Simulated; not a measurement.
# Optical spectrum of CaS (Oldhamite), level by level

Aim: to see which settings the spectrum of CaS (Oldhamite) depends on, and what each costs. The cell comes from an older database entry, whose edges can differ from later determinations, mostly by under a per cent.

Calculated with an electronic-structure code; DFT, PBE, plane-wave PAW, default files, scalar-relativistic, independent-particle optical response without local fields.

Most raw output is cut from this account.

The database entry behind the starting cell differs from later determinations by our own check (0.1 to 0.3 % short, probably kX units), so it need not match the best structure at ambient conditions.

In doubt: masses and optical values from hybrid runs of this build are listed as unsure, which bears on optical spectra.

## 1. Set-up

The structure is cubic, space group Fm-3m (No. 225). Conventional cell: a = 5.686 Å, b = 5.686 Å, c = 5.686 Å, α = 90.00°, β = 90.00°, γ = 90.00°. Ca has 6 S at 2.84 Å nearest. Nearest to S lie 6 Ca at 2.84 Å. Farther neighbours and most contacts between anions are not listed.

## 2. Spectrum

The spectrum is a sum over vertical transitions between filled and empty bands at the fixed density, so many empty bands are needed.

Input file input.yaml:

```yaml
crystal:
  lattice:
    - [0.0, 2.843, 2.843]
    - [2.843, 0.0, 2.843]
    - [2.843, 2.843, 0.0]
  atoms:
    - { symbol: Ca, position: [0.0, 0.0, 0.0] }
    - { symbol: S, position: [0.5, 0.5, 0.5] }
kpoints:
  mp_grid: { grid: [7, 7, 7] }
scf:
  occupations: { method: fixed }
hamiltonian:
  xc: pbe
  pseudopotentials: { kind: paw }
output:
  optics:
    e_range: [0, 20]
    de: 0.05
    sigma: 0.1
    nscf_kmesh: { grid: [8, 8, 8] }
    bands: { spectra_wanted_up_to: 20 }
```

Run with:

```
$ dft run input.yaml --threads 4 --pin off --max-ram 8192MiB --backend cpu --events-out ev --progress --plain --runs-dir out
```

Elapsed: 3.3 s, on 4 threads of Arm Neoverse V2, shared host; peak memory 0.57 GiB.

Read-outs, printed or worked out from the files:

- electronic dielectric constant ε∞, mean over x, y and z (by symmetry where fewer were run): 5.460
- absorption onset, first axis (α over 10⁴ cm⁻¹, or the direct gap if that lies higher): 3.161 eV
- main peak of Im epsilon, first axis: 6.243 eV
- centre of weight of the strongest loss peak in the window: 17.28 eV
- photocurrent from vertical transitions in a film 500 nm thick on a perfect mirror (two passes), AM1.5G, no front reflection, all carriers collected: 1.161 mA/cm²
- least direct gap on the mesh: 3.161 eV
- bands summed: 30
- spectra valid up to: 26.14 eV
- program's estimate of the k-sum error in Im epsilon: 0.12 %
- electrons in the f-sum: 12.11

Im ε, any direction against photon energy; read off at these points:

| photon energy (eV) | Im ε, any direction |
| --- | --- |
| 2.50 | 0 |
| 3.00 | 0.00862 |
| 3.50 | 2.93 |
| 4.00 | 4.35 |
| 4.50 | 5.64 |
| 5.00 | 6.57 |
| 5.50 | 7.00 |
| 6.00 | 7.54 |
| 6.25 | 8.26 |
| 6.50 | 7.21 |
| 7.00 | 7.33 |
| 7.50 | 7.21 |
| 8.00 | 5.77 |
| 8.50 | 3.62 |
| 9.00 | 3.38 |
| 9.50 | 1.79 |
| 10.00 | 1.33 |
| 10.50 | 1.67 |
| 11.00 | 1.55 |
| 11.35 | 2.45 |
| 11.50 | 2.28 |
| 12.00 | 2.44 |
| 12.50 | 1.55 |
| 13.00 | 0.951 |
| 13.50 | 0.962 |
| 14.00 | 0.867 |
| 14.50 | 0.853 |
| 15.00 | 0.451 |
| 15.50 | 0.610 |
| 16.00 | 0.453 |
| 16.50 | 0.393 |
| 17.00 | 0.573 |
| 17.50 | 0.158 |
| 18.00 | 0.154 |
| 18.50 | 0.204 |
| 19.00 | 0.133 |
| 19.50 | 0.117 |
| 20.00 | 0.105 |

## 3. Base functional on a coarse mesh, 7×7×7

To tell the functional's effect from that of the sum over k, the base functional is repeated as a sum at the points of a coarse mesh.

input.yaml, the sections that differ from step 2:

```yaml
kpoints:
  mp_grid: { grid: [5, 5, 5] }
scf:
  occupations: { method: fixed }
  n_extra_bands: 12
output:
  optics:
    e_range: [0, 12]
    de: 0.05
    sigma: 0.2
    nscf_kmesh: { grid: [7, 7, 7] }
    kdotp_interpolation: "off"
    bands: scf
# crystal, hamiltonian: as in step 2
```

It took 0.95 s on 4 threads; peak memory 0.26 GiB; 2.5 s of CPU time.

This step gave:

| Item | Value |
| --- | --- |
| least direct gap on the mesh | 3.205 eV |
| bands summed | 20 |
| spectra valid up to | 14.22 eV |
| electrons in the f-sum | 11.66 |

The sum runs over mesh points 0.27 Å⁻¹ apart with no interpolation, so peaks are partly noise of the mesh and static values carry its error.

The runs together. Table of Im ε by photon energy; read off at these points:

| photon energy (eV) | base run | base functional on a coarse mesh, 7×7×7 |
| --- | --- | --- |
| 2.50 | 0 | 0 |
| 3.00 | 0.00862 | 0.680 |
| 3.50 | 2.93 | 2.00 |
| 4.00 | 4.35 | 5.33 |
| 4.50 | 5.64 | 4.36 |
| 5.00 | 6.57 | 6.47 |
| 5.50 | 7.00 | 6.05 |
| 5.90 | 7.35 | 10.4 |
| 6.00 | 7.54 | 9.81 |
| 6.25 | 8.26 | 6.11 |
| 6.50 | 7.21 | 6.90 |
| 7.00 | 7.33 | 7.71 |
| 7.15 | 7.03 | 8.34 |
| 7.50 | 7.21 | 7.13 |
| 8.00 | 5.77 | 5.27 |
| 8.50 | 3.62 | 4.31 |
| 9.00 | 3.38 | 3.13 |
| 9.50 | 1.79 | 1.97 |
| 10.00 | 1.33 | 1.88 |
| 10.50 | 1.67 | 1.48 |
| 11.00 | 1.55 | 1.51 |
| 11.35 | 2.45 | 2.66 |
| 11.50 | 2.28 | 2.70 |
| 12.00 | 2.44 | 2.01 |
| 12.50 | 1.55 | - |
| 13.00 | 0.951 | - |
| 13.50 | 0.962 | - |
| 14.00 | 0.867 | - |
| 14.50 | 0.853 | - |
| 15.00 | 0.451 | - |
| 15.50 | 0.610 | - |
| 16.00 | 0.453 | - |
| 16.50 | 0.393 | - |
| 17.00 | 0.573 | - |
| 17.50 | 0.158 | - |
| 18.00 | 0.154 | - |
| 18.50 | 0.204 | - |
| 19.00 | 0.133 | - |
| 19.50 | 0.117 | - |
| 20.00 | 0.105 | - |

ε∞ stays at 5.46 and the least direct gap goes from 3.16 to 3.20 eV, in 29 % of the base run's time. The lines are 0.2 eV wide here and 0.1 eV there, which moves peaks by itself. This run lacks the estimate for the higher bands; the summed bands alone gave 5.45 in the other.

## 4. Hybrid HSE06

A hybrid functional mixes in exact exchange, which opens the gap towards quasiparticle values at a higher cost.

This step: DFT, HSE06, plane-wave PAW, default files, scalar-relativistic, independent-particle optical response without local fields.

input.yaml, as its differences from that of step 3:

```diff
@@ -14,3 +14,3 @@
 hamiltonian:
-  xc: pbe
+  xc: hse06
   pseudopotentials: { kind: paw }
@@ -22,3 +22,2 @@
     nscf_kmesh: { grid: [7, 7, 7] }
-    kdotp_interpolation: "off"
     bands: scf
```

Elapsed: 2 min, on 4 threads; peak memory 0.74 GiB.

Read-outs, printed or worked out from the files:

* electronic dielectric constant ε∞, mean over x, y and z (by symmetry where fewer were run): 4.410
* least direct gap on the mesh: 4.358 eV
* spectra valid up to: 12.28 eV
* electrons in the f-sum: 13.12

The sum runs over mesh points 0.27 Å⁻¹ apart with no interpolation, so peaks are partly noise of the mesh and static values carry its error.

The Im ε has structure finer than the step of the table below, so its rows give means over 0.5 eV, whole bins alone (the curve runs from 0 to 12 eV). Peaks (eV: height): yardstick 5.15: 7.05, 5.90: 10.4, 7.15: 8.34, 8.65: 4.92, 11.45: 2.71; hybrid HSE06 5.55: 4.65, 6.15: 6.02, 7.15: 9.34, 8.00: 5.68, 8.70: 9.02, 10.15: 4.41, 10.90: 4.09.

The runs together. The Im ε by photon energy; means over each step:

| photon energy (eV) | yardstick | hybrid HSE06 |
| --- | --- | --- |
| 2.5 | 9.9e-4 | 0 |
| 3.0 | 0.884 | 0 |
| 3.5 | 2.28 | 1.1e-5 |
| 4.0 | 5.08 | 0.242 |
| 4.5 | 4.98 | 1.45 |
| 5.0 | 6.48 | 3.40 |
| 5.5 | 6.81 | 4.25 |
| 6.0 | 8.91 | 4.95 |
| 6.5 | 6.20 | 5.32 |
| 7.0 | 7.26 | 7.38 |
| 7.5 | 7.44 | 6.93 |
| 8.0 | 5.29 | 5.00 |
| 8.5 | 4.12 | 7.19 |
| 9.0 | 3.10 | 6.15 |
| 9.5 | 1.72 | 4.98 |
| 10.0 | 1.56 | 3.81 |
| 10.5 | 1.50 | 2.55 |
| 11.0 | 1.67 | 2.93 |
| 11.5 | 2.63 | 1.20 |

Against “base functional on a coarse mesh, 7×7×7”: ε∞ goes from 5.46 to 4.41 and the least direct gap goes from 3.20 to 4.36 eV, at 124 times that run's time.

## 5. Functional LDA

The cell stays as it is, so only the potential changes with the functional.

This step: DFT, LDA, plane-wave PAW, default files, scalar-relativistic, independent-particle optical response without local fields.

Input file input.yaml:

```yaml
crystal:
  lattice:
    - [0.0, 2.843, 2.843]
    - [2.843, 0.0, 2.843]
    - [2.843, 2.843, 0.0]
  atoms:
    - { symbol: Ca, position: [0.0, 0.0, 0.0] }
    - { symbol: S, position: [0.5, 0.5, 0.5] }
kpoints:
  mp_grid: { grid: [7, 7, 7] }
scf:
  occupations: { method: fixed }
hamiltonian:
  xc: lda
  pseudopotentials: { kind: paw }
output:
  optics:
    e_range: [0, 20]
    de: 0.05
    sigma: 0.1
    nscf_kmesh: { grid: [8, 8, 8] }
    bands: { spectra_wanted_up_to: 20 }
```

Wall time 3.6 s (4 threads); peak memory 0.56 GiB.

Numbers from this step:

* electronic dielectric constant ε∞, mean over x, y and z (by symmetry where fewer were run): 5.777
* absorption onset, first axis (α over 10⁴ cm⁻¹, or the direct gap if that lies higher): 2.965 eV
* main peak of Im epsilon, first axis: 6.079 eV
* centre of weight of the strongest loss peak in the window: 17.21 eV
* photocurrent from vertical transitions in a film 500 nm thick on a perfect mirror (two passes), AM1.5G, no front reflection, all carriers collected: 2.052 mA/cm²
* least direct gap on the mesh: 2.965 eV
* bands summed: 30
* spectra valid up to: 25.91 eV
* program's estimate of the k-sum error in Im epsilon: 0.13 %
* electrons in the f-sum: 12.08

The runs together. Im ε against photon energy; read off at these points:

| photon energy (eV) | base run | functional LDA |
| --- | --- | --- |
| 2.50 | 0 | 0 |
| 3.00 | 0.00862 | 0.991 |
| 3.50 | 2.93 | 3.74 |
| 4.00 | 4.35 | 5.77 |
| 4.50 | 5.64 | 6.06 |
| 5.00 | 6.57 | 7.00 |
| 5.50 | 7.00 | 7.30 |
| 6.00 | 7.54 | 8.32 |
| 6.10 | 7.89 | 8.47 |
| 6.25 | 8.26 | 7.81 |
| 6.50 | 7.21 | 7.22 |
| 7.00 | 7.33 | 7.17 |
| 7.50 | 7.21 | 7.08 |
| 8.00 | 5.77 | 5.14 |
| 8.50 | 3.62 | 3.56 |
| 9.00 | 3.38 | 3.01 |
| 9.50 | 1.79 | 1.46 |
| 10.00 | 1.33 | 1.52 |
| 10.50 | 1.67 | 1.59 |
| 11.00 | 1.55 | 1.64 |
| 11.35 | 2.45 | 2.30 |
| 11.50 | 2.28 | 2.34 |
| 12.00 | 2.44 | 2.12 |
| 12.50 | 1.55 | 1.30 |
| 13.00 | 0.951 | 0.899 |
| 13.50 | 0.962 | 0.860 |
| 14.00 | 0.867 | 0.861 |
| 14.50 | 0.853 | 0.785 |
| 15.00 | 0.451 | 0.477 |
| 15.50 | 0.610 | 0.598 |
| 16.00 | 0.453 | 0.419 |
| 16.50 | 0.393 | 0.451 |
| 17.00 | 0.573 | 0.490 |
| 17.50 | 0.158 | 0.162 |
| 18.00 | 0.154 | 0.161 |
| 18.50 | 0.204 | 0.225 |
| 19.00 | 0.133 | 0.118 |
| 19.50 | 0.117 | 0.118 |
| 20.00 | 0.105 | 0.105 |

ε∞ goes from 5.46 to 5.78, the least direct gap goes from 3.16 to 2.96 eV, the onset goes from 3.16 to 2.96 eV and the main peak goes from 6.24 to 6.08 eV, at about the same cost.

## 6. Runs side by side

Times are for 4 threads of Arm Neoverse V2, shared host. The series side by side:

| no. | run | electronic dielectric constant ε∞, mean over x, y and z (by symmetry where fewer were run) | least direct gap on the mesh (eV) | time | memory (GiB) |
| --- | --- | --- | --- | --- | --- |
| 1 | spectrum | 5.460 | 3.161 | 3.3 s | 0.57 |
| 2 | base functional on a coarse mesh, 7×7×7 (k not converged) | 5.460 | 3.205 | 0.95 s | 0.26 |
| 3 | hybrid HSE06 (k not converged) | 4.410 | 4.358 | 2 min | 0.74 |
| 4 | functional LDA | 5.777 | 2.965 | 3.6 s | 0.56 |

## 7. Results

| Quantity | Value |
| --- | --- |
| electronic dielectric constant ε∞, mean over x, y and z (by symmetry where fewer were run) (independent particles) | 5.46 |
| absorption onset, first axis (α over 10⁴ cm⁻¹, or the direct gap if that lies higher) | 3.16 eV |
| main peak of Im epsilon, first axis | 6.24 eV |
| centre of weight of the strongest loss peak in the window, first axis | 17.3 eV |
| photocurrent from vertical transitions in a film 500 nm thick on a perfect mirror (two passes), AM1.5G, no front reflection, all carriers collected | 1.16 mA/cm² |

In words: ε∞ moves most in “hybrid HSE06, against base functional on a coarse mesh, 7×7×7” (-19 %) and “functional LDA” (+6 %). Lines 0.1 eV wide carry a tail of absorption under the direct gap, past the threshold already at 3.10 eV. Across the runs of step 6 the electronic dielectric constant ε∞, mean over x, y and z (by symmetry where fewer were run) runs from 4.41 (hybrid HSE06 (k not converged)) to 5.78 (functional LDA), while the wall time spans a factor of 124. Excitons and phonon-assisted transitions are missing, and so are local fields; PBE gaps are as a rule too small, which pulls the onset down and ε∞ up. In the base run ε includes the program's bounded estimate of what the bands above those summed add.

[Logs are printed without paths, hosts, clocks, repeated set-up lines and the standing remarks that a program may print on its own settings, such as how far it seeks lower states.]

[Hosts, paths, dates, database ids (printed as entryN), source tags and the programs' standing remarks are cut or masked in the printed files.]
